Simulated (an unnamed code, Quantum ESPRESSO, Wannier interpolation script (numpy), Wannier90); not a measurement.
# MnPt3: anomalous Hall and Nernst conductivities from Wannier functions, part 2 of 2

Aim: the intrinsic anomalous Hall and Nernst conductivities of MnPt3, and how far they are converged.

Quantum ESPRESSO and Wannier90; PBE, plane waves, spinors with spin–orbit coupling; Wannier interpolation.

So far. Step 9 (Sums over the zone): The model follows the run's bands within 1.5 eV of the Fermi energy to 4.1 meV r.m.s. and 24 meV at worst, inside the 50 and 400 meV that were set as limits. Step 9 (Sums over the zone): On the meshes from coarse to fine the Hall conductivity along the spin axis at 300 K reads -1028, -1090 and -1101 S/cm. The last step changes it by about 1 %, so at the Fermi energy the sum has settled for this model.

**9. Sums over the zone (continued)**

Sign(Ω) log10(1 + |Ω|/Å²), Ω along x of the filled states over k along [1.0, 0.0, 0.0] and k along [0.0, 0.0, 1.0].

Ten even steps from '_' (-1.43) to '@' (1.68), each cell a mean:
```
============----====++++++++====++++++++====----============
================----==++++========++++==----================
==================::++++============++++::==================
============++++++==--================--==++++++============
========++++++++++--****============****--++++++++++========
==----====++++++++--**####++====++####**--++++++++====----==
====::..--==++**==++**##%%@@%%%%@@%%##**++==**++==--..::====
----::____==####**++++++**##@@@@##**++++++**####==____::----
--------::--**####****##%%%%%%%%%%%%##****####**--::--------
----==========##@@%%%%@@%%##%%%%##%%@@%%%%@@##==========----
----==========++####%%@@%%%%####%%%%@@%%####++==========----
----==========++####%%@@%%%%####%%%%@@%%####++==========----
----==========##@@%%%%@@%%##%%%%##%%@@%%%%@@##==========----
--------::--**####****##%%%%%%%%%%%%##****####**--::--------
----::____==####**++++++**##@@@@##**++++++**####==____::----
====::..--==++**==++**##%%@@%%%%@@%%##**++==**++==--..::====
==----====++++++++--**####++====++####**--++++++++====----==
========++++++++++--****============****--++++++++++========
============++++++==--================--==++++++============
==================::++++============++++::==================
================----==++++========++++==----================
============----====++++++++====++++++++====----============
```
Columns: k along [1.0, 0.0, 0.0] from -0.5 to 0.5; rows upwards: k along [0.0, 0.0, 1.0] from -0.5 to 0.5.

Touching points found near the Fermi energy:

```csv
k1,k2,k3,lower band of the model,E - EF (eV),Chern number (0: line or unresolved)
-0.3103,-0.2795,0.5,38,0.041,0
-0.4898,-0.4959,0.4137,37,0.03,0
-0.4748,-0.4748,0.5,38,0.051,-1
0.431,0.431,-0.482,38,0.178,-1
0.3103,0.2795,0.5,38,0.041,0
-0.28,0.28,0.4307,37,0.019,0
0.28,-0.28,0.4307,37,0.019,0
-0.2384,0.2384,-0.389,37,0.048,0
0.2384,-0.2384,-0.389,37,0.048,0
0.0541,-0.0541,-0.0916,32,-0.087,0
-0.0541,0.0541,-0.0916,32,-0.087,0
0.4528,-0.4528,-0.463,37,0.091,0
-0.4528,0.4528,-0.463,37,0.091,0
0.0811,0.2246,0,35,-0.14,1
0.2246,0.0811,0,35,-0.14,1
-0.0963,-0.0963,0,32,-0.138,0
-0.1891,0.0125,0,34,-0.02,-1
0.0125,-0.1891,0,34,-0.02,-1
-0.0366,0.0366,-0.2467,35,-0.166,0
4.00e-4,-4.00e-4,0.2152,36,-0.06,0
0.0328,0.0666,-0.0851,32,-0.008,0
0.0666,0.0328,-0.0851,32,-0.008,0
-0.0021,0.2261,0,36,-0.097,1
0.2261,-0.0021,0,36,-0.097,1
0.0327,-0.0327,0.2403,35,-0.147,0
0.4844,-0.1715,-0.0909,38,-0.043,0
-0.1715,0.4844,-0.0909,38,-0.043,0
0.4981,-0.4981,0.476,38,0.017,0
-0.4981,0.4981,0.476,38,0.017,0
```

Lorentzian half width 0.2 eV; sound only where both levels lie in the frozen window. The interband conductivity by photon energy:

```csv
photon energy (eV),Re xx = Re yy (S/cm),Re zz (S/cm),Re yz = Re zx (S/cm),Im yz = Im zx (S/cm)
0.0000,5029,4982,-824,0
0.2500,5448,5516,-907,-127
0.5000,5134,5221,-893,-411
0.7500,5083,5111,-705,-707
1.0000,5286,5286,-381,-798
1.2500,5589,5598,-165,-742
1.5000,6036,6092,-51,-717
1.7500,6759,6771,157,-740
2.0000,7609,7585,415,-614
2.2500,8216,8161,588,-359
2.5000,8292,8277,641,20
2.7500,8103,8130,332,329
3.0000,7580,7558,44,303
3.2500,6729,6720,-127,187
3.5000,6025,6035,-184,35
3.7500,5511,5516,-139,-60
4.0000,4883,4902,-104,-98
4.2500,4376,4388,-70,-116
4.5000,4058,4060,-44,-122
4.7500,3852,3862,-22,-116
5.0000,3707,3717,-15,-107
5.2500,3611,3604,-18,-114
5.5000,3532,3523,7,-119
5.7500,3466,3461,16,-99
6.0000,3460,3454,-1,-89
```

**10. Spin Hall conductivity by postw90**

postw90 gives one component by its own formula, as a check of size and sign.

File w.win:

```
(the same file with)
berry = true
berry_task = shc
shc_method = qiao
berry_kmesh = 16 16 16
shc_alpha = 1
shc_beta = 2
shc_gamma = 3
kubo_adpt_smr = false
kubo_smr_fixed_en_width = 0.05
fermi_energy_min = 20.7131
fermi_energy_max = 22.7131
fermi_energy_step = 0.1
```

Launch:

```console
$ OMP_NUM_THREADS=1 mpirun -n 8 postw90.x w > shc.out
```

The component asked for, z:xy, has its spin off the axis of the moments.

T = 0 K, mesh [16, 16, 16]. The spin Hall conductivity, z:xy by shift of the Fermi energy, zero at the Fermi energy typed for the model:

| shift of the Fermi energy (eV) | spin Hall conductivity, z:xy ((hbar/e) S/cm) |
| --- | --- |
| -1.000 | -154 |
| -0.900 | 156 |
| -0.800 | -208 |
| -0.700 | 251 |
| -0.600 | 587 |
| -0.500 | 722 |
| -0.400 | 556 |
| -0.300 | 406 |
| -0.200 | 317 |
| -0.100 | 191 |
| 0.000 | 339 |
| 0.100 | 550 |
| 0.200 | 673 |
| 0.300 | 585 |
| 0.400 | 490 |
| 0.500 | 355 |
| 0.600 | 521 |
| 0.700 | 318 |
| 0.800 | 268 |
| 0.900 | 211 |
| 1.000 | 237 |

The scan is centred on the Fermi energy typed for the model. At zero temperature and on this coarse mesh it is a rough check: at zero shift it gives 339, and the dense sum at 300 K gave 103 for this component, at a Fermi energy moved by -34 meV. The two also damp close pairs of states differently (0.05 and 0.02 eV), which matters where spin–orbit splittings are that small.

**11. A check by hand**

The volume an atom is 14.83 Å³, and its cube root, d = 2.46 Å, serves as a length scale. One conductance quantum over that length gives (e²/h)/d = 3.874×10⁻⁵ S / 2.46×10⁻⁸ cm = 1575 S/cm. The computed -1101 S/cm is -0.70 of that. For a sample with a resistivity of 50 μΩ cm (σ = 2×10⁴ S/cm, a value assumed for the example) the Hall angle would be -1101/20000 = -5.5 %.

**12. Results**

* state: ferromagnetic
* anomalous Hall conductivity at 300 K (yz, zx, xy): -779, -779, 0 S/cm
* anomalous Nernst conductivity at 300 K: -1.4, -1.4, 0 A/(m K), in doubt
* Wannier functions: 72, miss along the path 4.1 meV r.m.s. near the Fermi energy

**Reading.** At 300 K the intrinsic Hall conductivity along the spin axis is -1101 S/cm. In doubt: the Nernst value (not converged in the mesh). A shift of the Fermi energy by ±0.1 eV moves the largest component between -1025 and -574 S/cm, so doping, disorder or another functional can change it much. The curvature is concentrated in small spots (up to 694 Å² on the map), which is why the sums need dense meshes. The search found 8 touching points with a Chern number within 0.2 eV of the Fermi energy; their charges sum to +0. No headline spin Hall value is taken, since the listed components don't have their spin along these moments. Only the intrinsic part is computed; wherever there are carriers, scattering adds side-jump and skew parts of either sign. The typed magnetic state was kept; it was not shown to be the lowest, and a real sample may order otherwise.

[Logs and program files are shortened in this print: banners, set-up blocks, solver, clock and traceback lines can be left out without a mark of their own.]

[Logs are printed without paths, hosts, clocks, repeated set-up lines and the standing remarks that a program may print on its own settings, such as how far it seeks lower states.]

[Hosts, paths, dates, database ids (printed as entryN), source tags and the programs' standing remarks are cut or masked in the printed files.]

[Where a cell is said to come from a database of computed structures, the database is the Materials Project.]

[Lattice constants of own cells that a recipe calls measured were typed without a cited source.]

[This study's Quantum ESPRESSO runs used version 7.5.]
